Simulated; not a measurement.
# Phonon-limited resistivity of PrSi2Rh2 (I4/mmm)

Wanted: the electron–phonon coupling λ, α²F(ω) and the phonon-limited resistivity of PrSi2Rh2 (I4/mmm), on meshes from cheap to dear.

Program: an electronic-structure code. Level of theory: DFT PBEsol, scalar-relativistic, plane waves, PAW, the trivalent lanthanide norm-conserving with 4f in the core; PAW set nc+soft_1. Results are calculated unless marked as measured.

**Measured values to reproduce.**

“Magnetocrystalline anisotropy and antiferromagnetic phase transition in PrRh2Si2” (2009, arxiv:0908.4017) reports for PrRh2Si2, by relaxation calorimetry (indium-flux-grown single crystal): Sommerfeld coefficient γ (linear coefficient of specific heat) 18 mJ/(mol K²).

## 1. Starting point

Symmetry: I4/mmm, No. 139, tetragonal system. Conventional cell: a = 4.106 Å, b = 4.106 Å, c = 10.182 Å, α = 90.00°, β = 90.00°, γ = 90.00°. Nearest to Pr lie 10 Si at 3.18 to 3.80 Å and 8 Rh at 3.27 Å. Si has 4 Rh at 2.41 Å and 5 Si at 2.58 to 3.84 Å and 5 Pr at 3.18 to 3.80 Å nearest. Nearest to Rh lie 4 Si at 2.41 Å and 4 Rh at 2.90 Å and 4 Pr at 3.27 Å. Farther neighbours are not listed.

## 2. Relaxing cell and atoms

Lattice constant and positions set the bands and the force constants, so the cell is relaxed first.

File input.yaml:

```yaml
crystal:
  lattice:
    - [-2.0532418317, 2.0532418317, 5.0911642114]
    - [2.0532418317, -2.0532418317, 5.0911642114]
    - [2.0532418317, 2.0532418317, -5.0911642114]
  atoms:
    - { symbol: Pr, position: [0.0, 0.0, 0.0] }
    - { symbol: Si, position: [0.62661536, 0.62661536, 0.0] }
    - { symbol: Si, position: [0.37338464, 0.37338464, 0.0] }
    - { symbol: Rh, position: [0.75, 0.25, 0.5] }
    - { symbol: Rh, position: [0.25, 0.75, 0.5] }
kpoints:
  mp_grid: { grid: [8, 8, 8] }
hamiltonian:
  xc: pbesol
  pseudopotentials:
    kind: paw
    paw:
      Pr: "pseudopotentials/pbe/nc/lanthanide_3plus/Pr.nc.paw"
      folder: soft_1
    xc_functional: pbe
scf:
  occupations: { method: gaussian, width: 0.1 }
output:
  forces: true
  stress: true
  eigenvalues: true
relax:
  adjacent_minimum: "off"
  f_tol: 0.005
  max_steps: 80
  cell: { stress_tol: 0.05 }
```

On the command line:

```bash
$ dft run input.yaml --threads 8 --pin off --max-ram 20480MiB --backend cpu --events-out ev --progress --plain --runs-dir out
```

Numbers of over 12 decimals in the logs are rounded to 6 here.

Output:

```text
basis.fft_grid_basis auto: the FFT boxes are laid along the combinations [[1, 0, 1], [0, 1, 1], [0, 0, 1]] of the cell's own vectors, 4.106, 4.106 and 5.861 Å long. The dense box has 36×36×50 points. Along the cell's own vectors, as sized, it would have 50×50×50, 1.93 times as many. Of the 16 symmetry operations that the crystal satisfies within crystal.symmetry.tolerance (time reversal apart; of a slab, those that k [...]
Pr: read from a norm-conserving record beside PAW files; such a site has no one-centre terms, and under a hybrid no exact exchange with its core (scaled_semilocal), whatever hamiltonian.pseudopotentials.frozen_core_exchange says
Engine: dft, aarch64-unknown-linux-gnu
Pseudopotentials: kind: paw
Pseudopotential: Pr, nc, valence charge 11, recommended cutoff 653.07327 eV (normal), <dir>
Pseudopotential: Si, paw, valence charge 4, recommended cutoff 420 eV (normal), soft_1/Si.paw
Pseudopotential: Rh, paw, valence charge 17, recommended cutoff 420 eV (normal), soft_1/Rh.paw
Functional definition: PBEsol
  exchange = pbesol_x
  correlation = pbesol_c
Crystal: 5 atoms, lattice volume = 85.853 Å³
Basis set: ecut = 653.07327 eV, 3261 PW (Γ), FFT grids on a1+a3, a2+a3, a3, exchange–correlation on 72×72×100 points (8 copies of the dense FFT grid, shifted against one another)
Bands: 32, of which v1, the nominal top of the filled ones, is band 27 counted from 1 (26 counted from 0)
Symmetry: 16 space group operations
Space group: I4/mmm (ITA 139), of the structure as read, at distance tolerance 4.4e-5 Å
k-points: 59 of 512
Non-local potential: Pr, projectors of the file, l = 0: 2, l = 1: 2, l = 2: 2, l = 3: 1
Non-local potential: Si, projectors of the file, l = 0: 2, l = 1: 2, l = 2: 1
Non-local potential: Rh, projectors of the file, l = 0: 3, l = 1: 2, l = 2: 2, l = 3: 1
PAW form: soft (Blöchl's): semilocal exchange-correlation on the pseudo side does not see the compensation charge
PAW frozen core: Si, regenerated for the run's functional, and the local potential with it (the file was generated under x = pbe(κ = 0.804, μ = 0.219515), c = pbe(β = 0.066725))
PAW frozen core: Rh, regenerated for the run's functional, and the local potential with it (the file was generated under x = pbe(κ = 0.804, μ = 0.219515), c = pbe(β = 0.066725))
PAW one-centre angular grid: Si, 110 points (default); XC on 64 Gauss nodes
PAW one-centre angular grid: Rh, 590 points (default); XC on 64 Gauss nodes
Initial density: superposition of atomic densities (chi_scale 0.1, normalization cell, long waves kept (reshape's long-wave potential 0.00 eV rms))
Initial wavefunctions: pseudopotential atomic-orbital guess
Functional: x = pbesol(κ = 0.804, μ = 0.123457), c = pbesol(β = 0.046)
SCF iter   1: F=—  HF=-14936.620421 eV  |F-HF|=—  |Δ(HF+E_count)|=         —  Δρ=2.10e-1  dr2=7.56e1  ethr=3.10e-3  ⟨swp⟩=6.0  Hψ=7636  notcnv=0
preconditioner: auto → Kerker (q_TF=auto, 2.518 Å⁻¹)  [metal: Δε(μ)=0.022 eV  Ē_g=8.426 eV  σ=0.100 eV  W_gap=0.12  n_scr=32 (ndim 8)  ℏωp=23.7 eV  f_vac=0.000  D(μ)=3.66/eV (n_scr^D=32)]
SCF iter   2: F=—  HF=-14928.166360 eV  |F-HF|=—  |Δ(HF+E_count)|=    8.45e0  Δρ=7.15e-2  dr2=9.59e0  ethr=3.10e-3  ⟨swp⟩=3.6  Hψ=4556  notcnv=0  defer=46
SCF iter   3: F=—  HF=-14926.926986 eV  |F-HF|=—  |Δ(HF+E_count)|=    1.24e0  Δρ=1.49e-2  dr2=5.06e-1  ethr=3.10e-3  ⟨swp⟩=3.0  Hψ=3453  notcnv=0  defer=56
SCF iter   4: F=—  HF=-14926.831510 eV  |F-HF|=—  |Δ(HF+E_count)|=   9.55e-2  Δρ=3.10e-3  dr2=9.97e-3  ethr=9.55e-4  ⟨swp⟩=3.1  Hψ=3007  notcnv=0  defer=54
SCF iter   5: F=—  HF=-14926.829210 eV  |F-HF|=—  |Δ(HF+E_count)|=   2.30e-3  Δρ=1.02e-3  dr2=3.15e-3  ethr=1.88e-5  ⟨swp⟩=2.4  Hψ=3050  notcnv=0  defer=43
SCF iter   6: F=—  HF=-14926.828350 eV  |F-HF|=—  |Δ(HF+E_count)|=   8.60e-4  Δρ=2.75e-4  dr2=1.39e-4  ethr=5.94e-6  ⟨swp⟩=2.0  Hψ=2618  notcnv=0  defer=43
SCF iter   7: F=—  HF=-14926.828322 eV  |F-HF|=—  |Δ(HF+E_count)|=   2.87e-5  Δρ=6.48e-5  dr2=3.87e-6  ethr=2.62e-7  ⟨swp⟩=2.2  Hψ=2620  notcnv=0  defer=43
SCF iter   8: F=—  HF=-14926.828321 eV  |F-HF|=—  |Δ(HF+E_count)|=   1.09e-7  Δρ=1.05e-5  dr2=8.12e-8  ethr=1.89e-10  ⟨swp⟩=10.2  Hψ=10904  notcnv=0
SCF iter   9: F=-14926.828321 eV  HF=-14926.828321 eV  |F-HF|=1.58e-9  |Δ(HF+E_count)|=   4.57e-9  Δρ=2.12e-6  dr2=3.63e-9  ethr=1.53e-10  ⟨swp⟩=3.0  Hψ=6647  notcnv=0
SCF 1 converged in 9 iterations: F = -14926.828321 eV  dr2 = 3.63e-9
  greatest PAW one-centre occupation: 0.999 electrons in one spin orbital (limit 2), on the Rh atom at site 4 (counted from 0), in its partial waves of l = 0
relax step   1: F+E_penalty+E_count = -14926.82832141 eV  Δ(F+E_penalty+E_count) = +0.000e0 eV  max|allowed force component| = 3.527e-3 eV/Å  Δτ_max = 0.0000 Å  P = -3.417 GPa  Ω = 85.853 Å³  (9 SCF iters, dr2 threshold 1.00e-7 eV, accepted)
Crystal: 5 atoms, lattice volume = 82.979 Å³
Basis set: ecut = 653.07327 eV, 3129 PW (Γ), FFT grids on a1+a3, a2+a3, a3, exchange–correlation on 72×72×100 points (8 copies of the dense FFT grid, shifted against one another)
Initial density: handed on by an earlier stage of this run
Initial wavefunctions: those handed on with the density
iter 1 solved again at ethr=2.72e-4 eV; its pass at ethr=3.10e-3 eV (dr2=1.44e-1 eV) is discarded
SCF iter   1: F=—  HF=-14926.864123 eV  |F-HF|=—  |Δ(HF+E_count)|=         —  Δρ=8.80e-3  dr2=1.43e-1  ethr=2.72e-4  ⟨swp⟩=1.0  Hψ=9456  notcnv=0
preconditioner: auto → Kerker (q_TF=auto, 2.532 Å⁻¹)  [metal: Δε(μ)=0.030 eV  Ē_g=8.748 eV  σ=0.100 eV  W_gap=0.17  n_scr=32 (ndim 8)  ℏωp=24.1 eV  f_vac=0.000  D(μ)=2.68/eV (n_scr^D=14)]
SCF iter   2: F=—  HF=-14926.847068 eV  |F-HF|=—  |Δ(HF+E_count)|=   1.71e-2  Δρ=3.63e-3  dr2=3.15e-2  ethr=2.69e-4  ⟨swp⟩=1.0  Hψ=1888  notcnv=0
SCF iter   3: F=—  HF=-14926.842520 eV  |F-HF|=—  |Δ(HF+E_count)|=   4.55e-3  Δρ=8.84e-4  dr2=1.61e-3  ethr=5.95e-5  ⟨swp⟩=2.0  Hψ=2206  notcnv=0
SCF iter   4: F=—  HF=-14926.842176 eV  |F-HF|=—  |Δ(HF+E_count)|=   3.44e-4  Δρ=2.16e-4  dr2=9.00e-5  ethr=3.03e-6  ⟨swp⟩=2.2  Hψ=2878  notcnv=0
SCF iter   5: F=—  HF=-14926.842158 eV  |F-HF|=—  |Δ(HF+E_count)|=   1.77e-5  Δρ=5.71e-5  dr2=5.42e-6  ethr=1.70e-7  ⟨swp⟩=2.0  Hψ=2943  notcnv=0
SCF iter   6: F=-14926.842157 eV  HF=-14926.842157 eV  |F-HF|=9.78e-8  |Δ(HF+E_count)|=   1.55e-6  Δρ=1.53e-5  dr2=2.37e-7  ethr=9.43e-10  ⟨swp⟩=7.3  Hψ=8618  notcnv=0
SCF 2 converged in 6 iterations: F = -14926.842157 eV  dr2 = 2.37e-7
relax step   2: F+E_penalty+E_count = -14926.84215680 eV  Δ(F+E_penalty+E_count) = -1.384e-2 eV  max|allowed force component| = 9.445e-2 eV/Å  Δτ_max = 0.0215 Å  P = +1.710 GPa  Ω = 82.979 Å³  energy of the carried Pulay correction = +8.414e-5 eV  (6 SCF iters, dr2 threshold 5.00e-7 eV, accepted)
Crystal: 5 atoms, lattice volume = 83.963 Å³
Basis set: ecut = 653.07327 eV, 3137 PW (Γ), FFT grids on a1+a3, a2+a3, a3, exchange–correlation on 72×72×100 points (8 copies of the dense FFT grid, shifted against one another)
iter 1 solved again at ethr=4.05e-5 eV; its pass at ethr=3.10e-3 eV (dr2=2.14e-2 eV) is discarded
SCF iter   1: F=—  HF=-14926.853948 eV  |F-HF|=—  |Δ(HF+E_count)|=         —  Δρ=3.47e-3  dr2=2.20e-2  ethr=4.05e-5  ⟨swp⟩=1.4  Hψ=9249  notcnv=0
preconditioner: auto → Kerker (q_TF=auto, 2.527 Å⁻¹)  [metal: Δε(μ)=0.034 eV  Ē_g=8.750 eV  σ=0.100 eV  W_gap=0.19  n_scr=32 (ndim 8)  ℏωp=24.0 eV  f_vac=0.000  D(μ)=2.83/eV (n_scr^D=22)]
SCF iter   2: F=—  HF=-14926.851433 eV  |F-HF|=—  |Δ(HF+E_count)|=   2.51e-3  Δρ=1.40e-3  dr2=4.70e-3  ethr=4.05e-5  ⟨swp⟩=1.0  Hψ=1888  notcnv=0
SCF iter   3: F=—  HF=-14926.850725 eV  |F-HF|=—  |Δ(HF+E_count)|=   7.08e-4  Δρ=3.29e-4  dr2=2.92e-4  ethr=8.87e-6  ⟨swp⟩=1.6  Hψ=2011  notcnv=0
SCF iter   4: F=—  HF=-14926.850672 eV  |F-HF|=—  |Δ(HF+E_count)|=   5.24e-5  Δρ=7.97e-5  dr2=1.00e-5  ethr=5.52e-7  ⟨swp⟩=2.1  Hψ=2584  notcnv=0
SCF iter   5: F=—  HF=-14926.850669 eV  |F-HF|=—  |Δ(HF+E_count)|=   3.31e-6  Δρ=2.33e-5  dr2=6.66e-7  ethr=1.89e-8  ⟨swp⟩=2.0  Hψ=2878  notcnv=0
SCF iter   6: F=-14926.850669 eV  HF=-14926.850669 eV  |F-HF|=1.34e-8  |Δ(HF+E_count)|=   1.39e-7  Δρ=5.60e-6  dr2=3.36e-8  ethr=9.43e-10  ⟨swp⟩=5.4  Hψ=7660  notcnv=0
SCF 3 converged in 6 iterations: F = -14926.850669 eV  dr2 = 3.36e-8
relax step   3: F+E_penalty+E_count = -14926.85066881 eV  Δ(F+E_penalty+E_count) = -8.512e-3 eV  max|allowed force component| = 1.823e-2 eV/Å  Δτ_max = 0.0098 Å  P = -0.110 GPa  Ω = 83.963 Å³  energy of the carried Pulay correction = +5.474e-5 eV  (6 SCF iters, dr2 threshold 5.00e-7 eV, accepted)
[...]
relax step   4: F+E_penalty+E_count = -14926.85069924 eV  Δ(F+E_penalty+E_count) = -3.044e-5 eV  max|allowed force component| = 7.758e-3 eV/Å  Δτ_max = 0.0004 Å  P = -0.021 GPa  Ω = 83.923 Å³  energy of the carried Pulay correction = +5.589e-5 eV  (6 SCF iters, dr2 threshold 5.27e-8 eV, accepted)
[...]
relax step   5: F+E_penalty+E_count = -14926.85070365 eV  Δ(F+E_penalty+E_count) = -4.404e-6 eV  max|allowed force component| = 2.526e-4 eV/Å  Δτ_max = 0.0005 Å  P = +0.000 GPa  Ω = 83.920 Å³  energy of the carried Pulay correction = +5.598e-5 eV  (6 SCF iters, dr2 threshold 3.76e-9 eV, accepted)
Initial wavefunctions: pseudopotential atomic-orbital guess (no wavefunctions were taken with the density)
iter 1 solved again at ethr=2.98e-7 eV; its pass at ethr=3.10e-3 eV (dr2=1.58e-4 eV) is discarded
SCF iter   1: F=—  HF=-14926.850649 eV  |F-HF|=—  |Δ(HF+E_count)|=         —  Δρ=9.34e-6  dr2=4.67e-9  ethr=2.98e-7  ⟨swp⟩=3.0  Hψ=12846  notcnv=0
eigensolver tolerance schedule: the retry pair's looser diagonalisation over-reported the residual by 33813.43 of it (diagonalisation noise at an unbounded share of the residual, at the tolerance the schedule requests for it); recorded, not acted on — ethr = c·dr2/N_el stays at c = 1.0e-1
SCF iter   2: F=—  HF=-14926.850651 eV  |F-HF|=—  |Δ(HF+E_count)|=   2.38e-6  Δρ=4.88e-6  dr2=1.30e-9  ethr=8.82e-12  ⟨swp⟩=3.2  Hψ=4710  notcnv=0
iter 3 did not close the SCF: its close was put off for the readings that it lacked (scf_convergence_deferred on its scf_iter line)
SCF iter   3: F=-14926.850651 eV  HF=-14926.850651 eV  |F-HF|=2.55e-11  |Δ(HF+E_count)|=   6.06e-9  Δρ=3.37e-7  dr2=4.74e-11  ethr=2.46e-12  ⟨swp⟩=2.5  Hψ=3184  notcnv=0
iter 4 did not close the SCF: its close was put off for the readings that it lacked (scf_convergence_deferred on its scf_iter line)
SCF iter   4: F=-14926.850651 eV  HF=-14926.850651 eV  |F-HF|=7.28e-12  |Δ(HF+E_count)|=  1.82e-11  Δρ=8.62e-8  dr2=3.39e-12  ethr=1.00e-12  ⟨swp⟩=1.0  Hψ=1888  notcnv=0
iter 5 did not close the SCF: its close was put off for the readings that it lacked (scf_convergence_deferred on its scf_iter line)
SCF iter   5: F=-14926.850651 eV  HF=-14926.850651 eV  |F-HF|=0.00e0  |Δ(HF+E_count)|=  7.28e-12  Δρ=3.44e-8  dr2=6.76e-13  ethr=1.00e-12  ⟨swp⟩=1.0  Hψ=1888  notcnv=0
iter 6 did not close the SCF: its close was put off for the readings that it lacked (scf_convergence_deferred on its scf_iter line)
SCF iter   6: F=-14926.850651 eV  HF=-14926.850651 eV  |F-HF|=1.82e-12  |Δ(HF+E_count)|=  1.82e-12  Δρ=7.23e-9  dr2=5.83e-14  ethr=1.00e-12  ⟨swp⟩=1.0  Hψ=1888  notcnv=0
SCF iter   7: F=-14926.850651 eV  HF=-14926.850651 eV  |F-HF|=0.00e0  |Δ(HF+E_count)|=  1.82e-12  Δρ=3.37e-9  dr2=1.03e-14  ethr=1.00e-12  ⟨swp⟩=2.0  Hψ=4280  notcnv=0
SCF 6 converged in 7 iterations: F = -14926.850651 eV  dr2 = 1.03e-14
relax step   6: F+E_penalty+E_count = -14926.85065116 eV  Δ(F+E_penalty+E_count) = +5.249e-5 eV  max|allowed force component| = 2.463e-4 eV/Å  Δτ_max = 0.0000 Å  P = +0.000 GPa  Ω = 83.920 Å³  stress off target by 2.17e-3 GPa  SCF on the basis re-selected at this cell (its energy is not comparable with the rows above)  (7 SCF iters)
basis re-selected at this cell: Δ(F+E_penalty+E_count) = +5.249e-5 eV, ΔP = -0.000 GPa vs the last step (what re-selecting the basis moved, of the pressure what is left beyond the Pulay correction that the steps carried, after the strain that the cell walked since its last selection, with what the two solves' SCF thresholds leave and, on support functions, any second-order correction that the steps lacked; it is no m [...]
SCF converged after 7 iterations
Free energy (F): -14926.850651 eV
Harris-Foulkes:  -14926.850651 eV  (|F-HF|=0.00e0)
Internal energy: -14926.836253 eV  (E = F + TS)
E sigma→0 (E₀):  -14926.843452 eV
Entropy (-TS):   -0.014398 eV (-2.880 meV/atom)
Fermi energy:    15.441221 eV
--- Per-component energies (eV) ---
  E_band       = -345.871229
  E_kinetic    = 1399.215117
  E_local      = -5214.169997  (includes V_loc(G=0)·N_el)
  E_nonlocal   = 707.030135
  E_hartree    = 2063.987335
  E_xc         = -750.307844
  E_vxc        = -782.673186  (∫ρ·V_xc dr)
  E_paw        = -8076.309242  (= ΣΔE_a)
  E_vpaw       = -583.247451  (= ΣTr[D̂ρ^β])
  E_aug_tail   = -0.000518  (compensation charges beyond the density's cutoff)
  E_ewald      = -5056.896761
  E_core_change = 0.615522  (= ΣΔE_core)
  E_smearing   = -0.014398  (= −TS)
  E_closure    = 0.000000  (closes the sum)
  Σ components = -14926.850651   (vs F -14926.850651, Δ=0.00e0)
--- Forces (eV/Å), atoms counted from 1 ---
  atom   1  Pr     0.00000000     0.00000000    -0.00000000
  atom   2  Si    -0.00000000    -0.00000000     0.00024633
  atom   3  Si     0.00000000     0.00000000    -0.00024633
  atom   4  Rh    -0.00000000     0.00000000     0.00000000
  atom   5  Rh    -0.00000000    -0.00000000     0.00000000
  max |Σ_I F_I| component: 7.81e-18 eV/Å
--- Stress (GPa, compression-positive) ---
       -0.000910       0.000000      -0.000000
        0.000000      -0.000910       0.000000
        0.000000       0.000000       0.002167
  P = ⅓ Tr σ = 0.0001 GPa (0.001 kbar)
--- Band table (eV; the first three rows and the last of 59) ---
  k-point 0: bands = [... 23 lower, 14.1404, 14.4278, 14.4278, 14.6936, 15.4046, 17.9707, 17.9707, 18.3787, ... 1 higher]
  k-point 1: bands = [... 23 lower, 13.8032, 13.8626, 14.5994, 14.7398, 15.7970, 16.2249, 18.5036, 19.2325, ... 1 higher]
  k-point 2: bands = [... 23 lower, 13.4867, 13.5471, 14.7002, 14.8480, 15.6743, 16.0640, 19.6539, 19.6735, ... 1 higher]
  k-point 58: bands = [... 23 lower, 15.3552, 15.3552, 15.4014, 15.4044, 16.6801, 17.9932, 19.0593, 19.0593, ... 1 higher]
--- Relaxed structure (5 steps of the walk, 5 accepted, 1 SCFs on fresh bases) ---
  F+E_penalty+E_count = -14926.85065116 eV   max|allowed force component| = 2.463e-4 eV/Å   (the final SCF, on the basis selected at the relaxed cell)
  cell:  # Å, volume = 83.9198 Å³
    - [-2.033977, 2.033977, 5.071218]
    - [2.033977, -2.033977, 5.071218]
    - [2.033977, 2.033977, -5.071218]
  atoms:
    - { symbol: Pr, position: [-1.320337194066199e-19, -1.3203371940661997e-19, 0] }
    - { symbol: Si, position: [0.625553, 0.625553, 0] }
    - { symbol: Si, position: [0.374447, 0.374447, 0] }
    - { symbol: Rh, position: [0.750000, 0.250000, 0.500000] }
    - { symbol: Rh, position: [0.250000, 0.750000, 0.500000] }
```

Elapsed: 12 s, on 8 threads of Arm Neoverse V2, shared host; peak memory 0.7 GiB; 85 s of CPU time.

The files freeze the 4f shell of Pr into the core, so its moment is left out.

Relaxation path:

```tsv
step	energy less that of the first step (eV)	largest force component (eV/Å)	pressure (GPa)	volume (Å³)
1	0.0000	0.0035	-3.42	85.85
2	-0.0138	0.0944	1.71	82.98
3	-0.0223	0.0182	-0.11	83.96
4	-0.0224	0.0078	-0.02	83.92
5	-0.0224	0.0003	0.00	83.92
6*	-0.0223	0.0002	0.00	83.92
```

Relaxation steps marked * repeat the geometry before them on a plane-wave basis chosen anew for their cell, so energy and pressure can jump there.

The run keeps the 16 symmetry operations that it works with, so distortions that break them were not tested.

```tsv
conventional cell, symmetrised	before	after	change
a (Å)	4.106	4.068	-0.9 %
b (Å)	4.106	4.068	-0.9 %
c (Å)	10.182	10.142	-0.4 %
volume (Å³/atom)	17.17	16.78	-2.3 %
```

The atoms that moved most (Å, as changes of fractional coordinates times the final cell):

```tsv
atom	dx	dy	dz	length
Si3	0.000	0.000	0.011	0.011
Si2	0.000	0.000	-0.011	0.011
```

The relaxed structure:

```xyz
5
Lattice="-2.0340 2.0340 5.0712 2.0340 -2.0340 5.0712 2.0340 2.0340 -5.0712" Properties=species:S:1:pos:R:3 pbc="T T T"
Pr    0.0000    0.0000    0.0000
Si    0.0000    0.0000    6.3446
Si    0.0000    0.0000    3.7978
Rh    0.0000    2.0340    2.5356
Rh    2.0340    0.0000    2.5356
```

Numbers from this step:

```yaml
pressure: 1.16e-4 GPa
volume_per_atom: 16.78 Å³/atom
metallic_on_mesh: yes
gap_on_the_k_mesh: 0 eV
```

The largest force is now 2.5e-4 eV/Å and the largest stress component 0.0022 GPa.

## 3. Relaxing tightly for phonons

Phonons are second derivatives about the minimum, so the remaining forces must be small: the thresholds are tightened.

input.yaml, the sections that differ from step 2:

```yaml
crystal:
  lattice:
    - [-2.0339772424, 2.0339772424, 5.0712179147]
    - [2.0339772424, -2.0339772424, 5.0712179147]
    - [2.0339772424, 2.0339772424, -5.0712179147]
  atoms:
    - { symbol: Pr, position: [0.0, 0.0, 0.0] }
    - { symbol: Si, position: [0.6255526114, 0.6255526114, 0.0] }
    - { symbol: Si, position: [0.3744473886, 0.3744473886, 0.0] }
    - { symbol: Rh, position: [0.75, 0.25, 0.5] }
    - { symbol: Rh, position: [0.25, 0.75, 0.5] }
kpoints:
  mp_grid: { grid: [10, 10, 10] }
scf:
  occupations: { method: methfessel_paxton, width: 0.2 }
relax:
  adjacent_minimum: "off"
  f_tol: 0.001
  max_steps: 60
  cell: { stress_tol: 0.01 }
# hamiltonian, output: as in step 2
```

Output:

```text
[the first part of the log is left out]
  E_core_change = 0.615522  (= ΣΔE_core)
  E_smearing   = -0.002324  (= −TS)
  E_closure    = 0.000000  (closes the sum)
  Σ components = -14926.847136   (vs F -14926.847136, Δ=0.00e0)
--- Forces (eV/Å), atoms counted from 1 ---
  atom   1  Pr     0.00000000     0.00000000    -0.00000000
  atom   2  Si    -0.00000000     0.00000000    -0.00055791
  atom   3  Si     0.00000000    -0.00000000     0.00055791
  atom   4  Rh     0.00000000     0.00000000     0.00000000
[...]
P = ⅓ Tr σ = 0.0022 GPa (0.022 kbar)
--- Band table (eV; the first three rows and the last of 102) ---
[...]
--- Relaxed structure (3 steps of the walk, 3 accepted, 1 SCFs on fresh bases) ---
[...]
cell:  # Å, volume = 83.8956 Å³
    - [-2.033979, 2.033979, 5.069743]
    - [2.033979, -2.033979, 5.069743]
    - [2.033979, 2.033979, -5.069743]
  atoms:
    - { symbol: Pr, position: [0, 0, 0] }
    - { symbol: Si, position: [0.625551, 0.625551, 0] }
    - { symbol: Si, position: [0.374449, 0.374449, 0] }
    - { symbol: Rh, position: [0.75, 0.250000, 0.5] }
    - { symbol: Rh, position: [0.250000, 0.75, 0.5] }
```

Run time: 12 s. Hardware: 8 threads; peak memory 0.82 GiB.

Little changed from the start: no atom moved by 0.005 Å and no cell edge by 0.1 %.

This step gave:

- pressure: 0.002180 GPa

The largest force is now 5.6e-4 eV/Å and the largest stress component 0.0033 GPa, small enough for phonons.

(Part 1 of 3 ends here.)

[Logs are printed without paths, hosts, clocks, repeated set-up lines and the standing remarks that a program may print on its own settings, such as how far it seeks lower states.]

[Hosts, paths, dates, database ids (printed as entryN), source tags and the programs' standing remarks are cut or masked in the printed files.]
